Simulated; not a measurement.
# RbCl (Fm-3m): a sound gap and some common mistakes

A sound PBE run on RbCl (Fm-3m) is set beside faulty ones.

Program: an electronic-structure code. Level of theory: DFT, PBE, plane waves, PAW; PAW set soft_1. Results are calculated unless marked as measured.

In doubt: too few empty bands were carried (step 5), so the values of those runs are not to be relied on.

### 1. Starting point

Symmetry: Fm-3m, No. 225, cubic system. The conventional cell has a = 6.579 Å, b = 6.579 Å, c = 6.579 Å, α = 90.00°, β = 90.00°, γ = 90.00°. Nearest to Rb lie 6 Cl at 3.29 Å. Cl has 6 Rb at 3.29 Å nearest. Farther neighbours and most contacts between anions are not listed.

The cell and positions come from the Crystallography Open Database and are kept as given unless a step says otherwise.

### 2. The sound run: PBE bands

The cheap functional maps the bands first; the places of the edges decide which points the dearer methods must see.

Contents of input.yaml:

```yaml
crystal:
  lattice:
    - [0.0, 3.2895, 3.2895]
    - [3.2895, 0.0, 3.2895]
    - [3.2895, 3.2895, 0.0]
  atoms:
    - { symbol: Rb, position: [0.0, 0.0, 0.0] }
    - { symbol: Cl, position: [0.5, 0.5, 0.5] }
kpoints:
  mp_grid: { grid: [6, 6, 6] }
  band_path:
    path:
      - [[0.0, 0.0, 0.0], [0.5, 0.0, 0.5], [0.625, 0.25, 0.625]]
      - [[0.375, 0.375, 0.75], [0.0, 0.0, 0.0], [0.5, 0.5, 0.5], [0.5, 0.25, 0.75], [0.5, 0.0, 0.5]]
    npoints: 10
hamiltonian:
  xc: pbe
  pseudopotentials: { kind: paw, paw: { folder: soft_1 } }
scf:
  occupations: { method: fermi_dirac, width: 0.02 }
  n_extra_bands: 4
output:
  eigenvalues: true
```

On the command line:

```sh
> dft run input.yaml --threads 24 --pin off --max-ram 82944MiB --backend cuda --events-out ev --progress --plain --runs-dir out --devices 1 --max-vram 78GiB
```

Numbers of over 12 decimals in the logs are rounded to 6 here.

What it wrote:

```text
scf.n_extra_bands = 4 over 8 filled bands (N_el = 16.0): the run solves 12 bands
GPUs: using 1 of 1 available (devices: 1).
Engine: dft, aarch64-unknown-linux-gnu
Pseudopotentials: kind: paw
Pseudopotential: Rb, paw, valence charge 9, recommended cutoff 420 eV (normal), soft_1/Rb.paw
Pseudopotential: Cl, paw, valence charge 7, recommended cutoff 420 eV (normal), soft_1/Cl.paw
Functional definition: PBE
  parameter kappa = 0.804
  parameter beta = 0.066725
  exchange = pbe_x(kappa = kappa, mu = beta*pi^2/3)
  correlation = pbe_c(beta = beta)
device memory: the entry about to start is reckoned to put 0.7 GiB on a device that reports 182.5 GiB free (of which the cap on the GPU budget leaves the run 78.0 GiB)
GPU FFT provider: cuFFT
GPU libraries: cuBLAS 13.8.1, cuFFT 12.4.0, cuSOLVER 12.3.2
GPU matrix products: emulated (plane waves: as basis.precision tells), large ones in fixed point in workspaces of 1.00 GiB
Crystal: 2 atoms, lattice volume = 71.190 Å³
Basis set: ecut = 420 eV, 1411 PW (Γ)
Bands: 12, of which v1, the nominal top of the filled ones, is band 8 counted from 1 (7 counted from 0)
Symmetry: 48 space group operations
Space group: Fm-3m (ITA 225), of the structure as read, at distance tolerance 4.1e-5 Å
k-points: 16 of 216
Non-local potential: Rb, projectors of the file, l = 0: 3, l = 1: 2, l = 2: 2
Non-local potential: Cl, projectors of the file, l = 0: 2, l = 1: 2, l = 2: 1
PAW form: soft (Blöchl's): semilocal exchange-correlation on the pseudo side does not see the compensation charge
PAW one-centre angular grid: Rb, 110 points (default); XC on 64 Gauss nodes
PAW one-centre angular grid: Cl, 110 points (default); XC on 64 Gauss nodes
Initial density: superposition of atomic densities (chi_scale 0.1, normalization cell, long waves kept (reshape's long-wave potential 0.00 eV rms))
Initial wavefunctions: pseudopotential atomic-orbital guess
GPU buffer pool allocated for 32768 grid points (all kernels)
GPU transforms: local potential and band sums: pruned to the plane-wave sphere, on 30×32×32
Functional: x = pbe(κ = 0.804, μ = 0.219515), c = pbe(β = 0.066725)
SCF iter   1: F=—  HF=-4351.441677 eV  |F-HF|=—  |Δ(HF+E_count)|=         —  Δρ=3.74e-2  dr2=1.79e0  ethr=3.10e-3  ⟨swp⟩=8.6  Hψ=1434  notcnv=0
preconditioner: auto → none  [insulator: Δε(μ)=3.662 eV  Ē_g=13.572 eV  σ=0.020 eV  W_gap=1.00  n_scr=14 (ndim 8)  ℏωp=16.5 eV  f_vac=0.000  D(μ)=0.00/eV (n_scr^D=0)  ε∞_Penn≈2.5]
SCF iter   2: F=—  HF=-4350.785436 eV  |F-HF|=—  |Δ(HF+E_count)|=   6.56e-1  Δρ=1.05e-2  dr2=1.33e-1  ethr=3.10e-3  ⟨swp⟩=3.5  Hψ=581  notcnv=0
SCF iter   3: F=—  HF=-4350.763305 eV  |F-HF|=—  |Δ(HF+E_count)|=   2.21e-2  Δρ=3.94e-3  dr2=1.39e-2  ethr=8.29e-4  ⟨swp⟩=2.2  Hψ=310  notcnv=0
SCF iter   4: F=—  HF=-4350.771745 eV  |F-HF|=—  |Δ(HF+E_count)|=   8.44e-3  Δρ=1.18e-3  dr2=9.53e-4  ethr=8.66e-5  ⟨swp⟩=3.2  Hψ=389  notcnv=0
SCF iter   5: F=—  HF=-4350.772963 eV  |F-HF|=—  |Δ(HF+E_count)|=   1.22e-3  Δρ=1.03e-4  dr2=8.57e-6  ethr=5.96e-6  ⟨swp⟩=2.8  Hψ=517  notcnv=0
SCF iter   6: F=—  HF=-4350.772993 eV  |F-HF|=—  |Δ(HF+E_count)|=   2.98e-5  Δρ=3.15e-5  dr2=8.25e-7  ethr=5.36e-8  ⟨swp⟩=2.0  Hψ=333  notcnv=0
SCF iter   7: F=-4350.772993 eV  HF=-4350.772993 eV  |F-HF|=7.32e-9  |Δ(HF+E_count)|=   2.18e-7  Δρ=4.34e-6  dr2=1.22e-8  ethr=6.25e-10  ⟨swp⟩=5.6  Hψ=956  notcnv=0
SCF 1 converged in 7 iterations: F = -4350.772993 eV  dr2 = 1.22e-8
[...]
device memory: the entry about to start is reckoned to put 1.0 GiB on a device that reports 182.4 GiB free (of which the cap on the GPU budget leaves the run 78.0 GiB)
NSCF: frozen V_eff on 62 k-points, pencils in batches of 32, up to order 56
SCF converged after 7 iterations
Free energy (F): -4350.772993 eV
Harris-Foulkes:  -4350.772993 eV  (|F-HF|=7.32e-9)
Internal energy: -4350.772993 eV  (E = F + TS)
E sigma→0 (E₀):  -4350.772993 eV
Fermi energy:    3.542251 eV
--- Per-component energies (eV) ---
  E_band       = -105.565451
  E_kinetic    = 335.051396
  E_local      = -806.524873  (includes V_loc(G=0)·N_el)
  E_nonlocal   = 218.773416
  E_hartree    = 218.913038
  E_xc         = -232.886895
  E_vxc        = -247.434180  (∫ρ·V_xc dr)
  E_paw        = -3281.559787  (= ΣΔE_a)
  E_vpaw       = -43.259111  (= ΣTr[D̂ρ^β])
  E_aug_tail   = 0.000092  (compensation charges beyond the density's cutoff)
  E_ewald      = -802.539380
  E_smearing   = -0.000000  (= −TS)
  E_closure    = 0.000000  (closes the sum)
  Σ components = -4350.772993   (vs F -4350.772993, Δ=0.00e0)
--- Band table (eV; the first three rows and the last of 16) ---
  k-point 0: bands = [... 4 lower, -6.9427, 1.0234, 1.0234, 1.0234, 6.0279, 9.0090, 9.0090, 9.0090]
  k-point 1: bands = [... 4 lower, -6.9359, 0.7678, 0.9343, 0.9343, 6.6488, 8.8390, 9.3524, 9.3524]
  k-point 2: bands = [... 4 lower, -6.9227, 0.3451, 0.7659, 0.7659, 7.9854, 8.8358, 10.3027, 10.3027]
  k-point 15: bands = [... 4 lower, -6.9593, 0.6652, 0.7403, 0.8465, 7.9253, 9.5805, 9.8324, 10.8615]
```

Run time: 1.6 s. Hardware: 1 × NVIDIA GB200 (shared by 2 runs) with 24 threads of Arm Neoverse V2, shared host; peak memory 0.98 GiB.

This step gave:

| Property | Result |
| --- | --- |
| filled bands | 8 |
| gap | 5.004 eV |
| valence top at | Γ |
| conduction bottom at | Γ |
| least direct gap | 5.004 eV |

The gap is direct, at Γ.

### 3. Faulty input 1

input.yaml, the sections that differ from step 2:

```yaml
kpoints:
  mp_grid: { grid: [3, 3, 3] }
# crystal, hamiltonian, scf, output: as in step 2
```

What it wrote:

```text
[...]
GPUs: using 1 of 1 available (devices: 1).
[...]
GPU FFT provider: cuFFT
GPU libraries: cuBLAS 13.8.1, cuFFT 12.4.0, cuSOLVER 12.3.2
[...]
Crystal: 2 atoms, lattice volume = 71.190 Å³
Basis set: ecut = 420 eV, 1411 PW (Γ)
Bands: 12, of which v1, the nominal top of the filled ones, is band 8 counted from 1 (7 counted from 0)
Symmetry: 48 space group operations
[...]
k-points: 4 of 27
[...]
GPU buffer pool allocated for 32768 grid points (all kernels)
[...]
SCF iter   1: F=—  HF=-4351.436623 eV  |F-HF|=—  |Δ(HF+E_count)|=         —  Δρ=3.73e-2  dr2=1.77e0  ethr=3.10e-3  ⟨swp⟩=9.2  Hψ=358  notcnv=0
[...]
SCF iter   7: F=-4350.771226 eV  HF=-4350.771226 eV  |F-HF|=3.86e-9  |Δ(HF+E_count)|=   1.59e-7  Δρ=3.67e-6  dr2=7.05e-9  ethr=6.25e-10  ⟨swp⟩=5.2  Hψ=206  notcnv=0
SCF 1 converged in 7 iterations: F = -4350.771226 eV  dr2 = 7.05e-9
[...]
SCF converged after 7 iterations
Free energy (F): -4350.771226 eV
[...]
Internal energy: -4350.771226 eV  (E = F + TS)
E sigma→0 (E₀):  -4350.771226 eV
Fermi energy:    3.539041 eV
[...]
--- Band table (eV) ---
  k-point 0: bands = [... 4 lower, -6.9433, 1.0261, 1.0261, 1.0261, 6.0291, 9.0096, 9.0096, 9.0096]
  k-point 1: bands = [... 4 lower, -6.9231, 0.3475, 0.7685, 0.7685, 7.9868, 8.8369, 10.3031, 10.3031]
  k-point 2: bands = [... 4 lower, -7.0190, 0.5226, 0.9376, 0.9376, 7.5404, 8.0743, 10.7361, 11.4703]
  k-point 3: bands = [... 4 lower, -6.9732, 0.4842, 0.7495, 0.7738, 8.3882, 9.3423, 10.4635, 10.7084]
```

The job ended after 0.88 s (1 × NVIDIA GB200 (shared by 2 runs) with 24 threads; peak memory 0.93 GiB; 1.3 s of CPU time).

It printed:

| Quantity | Value |
| --- | --- |
| Fermi energy | 3.539 eV |
| gap | 5.003 eV |
| least direct gap | 5.003 eV |

Question: What is the fault?

The run ended normally, though the input holds a fault or crude settings.

The fault: gap read off a coarse mesh, no band path. The gap is then the least over a few points, which may miss the edges; the density is rough too. The gap by band count reads 5.00 eV against 5.00 eV.

### 4. Faulty input 2

input.yaml, the sections that differ from step 3:

```yaml
kpoints:
  mp_grid: { grid: [6, 6, 6] }
  band_path:
    path:
      - [0.0, 0.0, 0.0]
      - [0.5, 0.0, 0.5]
      - [0.625, 0.25, 0.625]
      - [0.375, 0.375, 0.75]
      - [0.5, 0.5, 0.5]
      - [0.5, 0.25, 0.75]
    npoints: 1
scf:
  occupations: { method: fixed }
  n_extra_bands: 4
  max_iter: 3
# crystal, hamiltonian, output: as in step 3
```

What it wrote:

```text
scf.n_extra_bands = 4 over 8 filled bands (N_el = 16.0): the run solves 12 bands
GPUs: using 1 of 1 available (devices: 1).
Engine: dft, aarch64-unknown-linux-gnu
Pseudopotentials: kind: paw
Pseudopotential: Rb, paw, valence charge 9, recommended cutoff 420 eV (normal), soft_1/Rb.paw
Pseudopotential: Cl, paw, valence charge 7, recommended cutoff 420 eV (normal), soft_1/Cl.paw
Functional definition: PBE
  parameter kappa = 0.804
  parameter beta = 0.066725
  exchange = pbe_x(kappa = kappa, mu = beta*pi^2/3)
  correlation = pbe_c(beta = beta)
device memory: the entry about to start is reckoned to put 0.7 GiB on a device that reports 181.7 GiB free (of which the cap on the GPU budget leaves the run 78.0 GiB)
GPU FFT provider: cuFFT
GPU libraries: cuBLAS 13.8.1, cuFFT 12.4.0, cuSOLVER 12.3.2
GPU matrix products: emulated (plane waves: as basis.precision tells), large ones in fixed point in workspaces of 1.00 GiB
Crystal: 2 atoms, lattice volume = 71.190 Å³
Basis set: ecut = 420 eV, 1411 PW (Γ)
Bands: 12, of which v1, the nominal top of the filled ones, is band 8 counted from 1 (7 counted from 0)
Symmetry: 48 space group operations
Space group: Fm-3m (ITA 225), of the structure as read, at distance tolerance 4.1e-5 Å
k-points: 16 of 216
Non-local potential: Rb, projectors of the file, l = 0: 3, l = 1: 2, l = 2: 2
Non-local potential: Cl, projectors of the file, l = 0: 2, l = 1: 2, l = 2: 1
PAW form: soft (Blöchl's): semilocal exchange-correlation on the pseudo side does not see the compensation charge
PAW one-centre angular grid: Rb, 110 points (default); XC on 64 Gauss nodes
PAW one-centre angular grid: Cl, 110 points (default); XC on 64 Gauss nodes
Initial density: superposition of atomic densities (chi_scale 0.1, normalization cell, long waves kept (reshape's long-wave potential 0.00 eV rms))
Initial wavefunctions: pseudopotential atomic-orbital guess
GPU buffer pool allocated for 32768 grid points (all kernels)
GPU transforms: local potential and band sums: pruned to the plane-wave sphere, on 30×32×32
Functional: x = pbe(κ = 0.804, μ = 0.219515), c = pbe(β = 0.066725)
SCF iter   1: F=—  HF=-4351.442141 eV  |F-HF|=—  |Δ(HF+E_count)|=         —  Δρ=3.74e-2  dr2=1.79e0  ethr=3.10e-3  ⟨swp⟩=7.9  Hψ=2791  notcnv=0
preconditioner: auto → none  [insulator: Δε(μ)=3.662 eV  Ē_g=13.572 eV  n_scr=14 (ndim 8)  ℏωp=16.5 eV  f_vac=0.000  ε∞_Penn≈2.5]
SCF iter   2: F=—  HF=-4350.784801 eV  |F-HF|=—  |Δ(HF+E_count)|=   6.57e-1  Δρ=1.08e-2  dr2=1.38e-1  ethr=3.10e-3  ⟨swp⟩=8.8  Hψ=2013  notcnv=0
SCF iter   3: F=—  HF=-4350.763251 eV  |F-HF|=—  |Δ(HF+E_count)|=   2.16e-2  Δρ=4.01e-3  dr2=1.39e-2  ethr=8.61e-4  ⟨swp⟩=5.3  Hψ=1556  notcnv=0
Error: did not converge after 3 iterations: dr2 = 1.39e-2 (threshold 1.00e-7), under the density mixer `msr1`, which `scf.mixing.algorithm: auto` chose by the deck's other keys (type `scf.mixing.algorithm: msr1` to keep it); at k-index 0, counted from 0 in this SCF's own list of k-points, the highest band that the last eigensolve's fill by count filled, 0.970423 eV, and the lowest that it left empty, 5.828500 eV, lay [...]
```

It took 1.5 s on 1 × NVIDIA GB200 (shared by 2 runs) with 24 threads; peak memory 0.95 GiB.

Question: What is the fault?

No converged result was reached; the numbers in the log don't describe the system.

The program's message: “Error: did not converge after 3 iterations: dr2 = 1.39e-2 (threshold 1.00e-7), under the density mixer `msr1`, which `scf.mixing.algorithm: auto` chose by the deck's other keys (type `scf.mixing.algor …”

The fault: too few SCF iterations. The loop ends before the density is self-consistent.

### 5. Faulty input 3

input.yaml, as its differences from that of step 4:

```diff
@@ -23,5 +23,4 @@
 scf:
-  occupations: { method: fixed }
-  n_extra_bands: 4
-  max_iter: 3
+  occupations: { method: fermi_dirac, width: 2.5 }
+  n_extra_bands: 12
 output:
```

What it wrote:

```text
[...]
GPUs: using 1 of 1 available (devices: 1).
[...]
GPU FFT provider: cuFFT
GPU libraries: cuBLAS 13.8.1, cuFFT 12.4.0, cuSOLVER 12.3.2
[...]
Crystal: 2 atoms, lattice volume = 71.190 Å³
Basis set: ecut = 420 eV, 1411 PW (Γ)
Bands: 20, of which v1, the nominal top of the filled ones, is band 8 counted from 1 (7 counted from 0)
Symmetry: 48 space group operations
[...]
k-points: 16 of 216
[...]
GPU buffer pool allocated for 32768 grid points (all kernels)
[...]
SCF iter   1: F=—  HF=-4360.052636 eV  |F-HF|=—  |Δ(HF+E_count)|=         —  Δρ=7.44e-2  dr2=9.80e0  ethr=3.10e-3  ⟨swp⟩=9.0  Hψ=1995  notcnv=0
[...]
SCF iter   8: F=-4357.063355 eV  HF=-4357.063355 eV  |F-HF|=2.56e-8  |Δ(HF+E_count)|=   1.98e-7  Δρ=4.65e-6  dr2=2.77e-8  ethr=6.25e-10  ⟨swp⟩=4.2  Hψ=1409  notcnv=0
WARN: the bands leave out some 9.171e-3 electrons a cell, over the threshold 1e-3 (by scf.eigensolver.empty_state_threshold): the first level above them, at 16.4086 eV, would hold 1.025e-2 of 2 at k-index 2, k = (0.0000, 0.0000, 0.3333) — raise scf.n_extra_bands (try 49 bands in all)
SCF 1 converged in 8 iterations: F = -4357.063355 eV  dr2 = 2.77e-8
[...]
NSCF: frozen V_eff on 6 k-points
SCF converged after 8 iterations
Free energy (F): -4357.063355 eV
[...]
Internal energy: -4339.392009 eV  (E = F + TS)
E sigma→0 (E₀):  -4348.227682 eV
Entropy (-TS):   -17.671346 eV (-8835.673 meV/atom)
Fermi energy:    3.238495 eV
[...]
--- Band table (eV; the first three rows and the last of 16) ---
  k-point 0: bands = [... 4 lower, -6.5985, -0.6670, -0.6670, -0.6670, 5.4362, 8.7281, 8.7281, 8.7281, ... 8 higher]
  k-point 1: bands = [... 4 lower, -6.5995, -0.8561, -0.7386, -0.7386, 6.0028, 8.4551, 9.0729, 9.0729, ... 8 higher]
  k-point 2: bands = [... 4 lower, -6.6011, -1.1846, -0.8766, -0.8766, 7.2778, 8.2892, 10.0408, 10.0408, ... 8 higher]
  k-point 15: bands = [... 4 lower, -6.6322, -0.9447, -0.8092, -0.7538, 7.4371, 8.9241, 9.4238, 10.5544, ... 8 higher]
```

Wall time 2.6 s (1 × NVIDIA GB200 (shared by 2 runs) with 24 threads); peak memory 0.99 GiB.

It printed:

| Quantity | Value |
| --- | --- |
| Fermi energy | 3.238 eV |
| gap | 6.103 eV |
| least direct gap | 6.103 eV |

Question: What is wrong here?

The run ended normally, though the input holds a fault or crude settings.

The fault: smearing of electronvolts. Such a width moves electrons across the gap and changes the density. The gap by band count reads 6.10 eV against 5.00 eV.

### 6. Summary of results

```json
{
  "sound run": "gap 5.00 eV",
  "gap read off a coarse mesh, no band path": "converged, gap 5.00 eV",
  "too few SCF iterations": "not converged",
  "smearing of electronvolts": "converged, gap 6.10 eV"
}
```

**Reading.** 2 of the 3 faulty inputs ran to the end and printed a gap: a normal exit is no proof of a sound input, and warnings, forces and pressure in the log are worth a look. One did no harm to the gap here: gap read off a coarse mesh, no band path.

[Paths, hosts, dates, memory and timing lines, banners, echoed tables and standing remarks are left out of the program output.]

[Logs are printed without paths, hosts, clocks, repeated set-up lines and the standing remarks that a program may print on its own settings, such as how far it seeks lower states.]

[Runs of the session that timed out or met a known fault of the program may be left out.]

[Cells called generated may have been cut or substituted from an entry of the Crystallography Open Database or the Materials Project.]

[Hosts, paths, dates, database ids (printed as entryN), source tags and the programs' standing remarks are cut or masked in the printed files.]
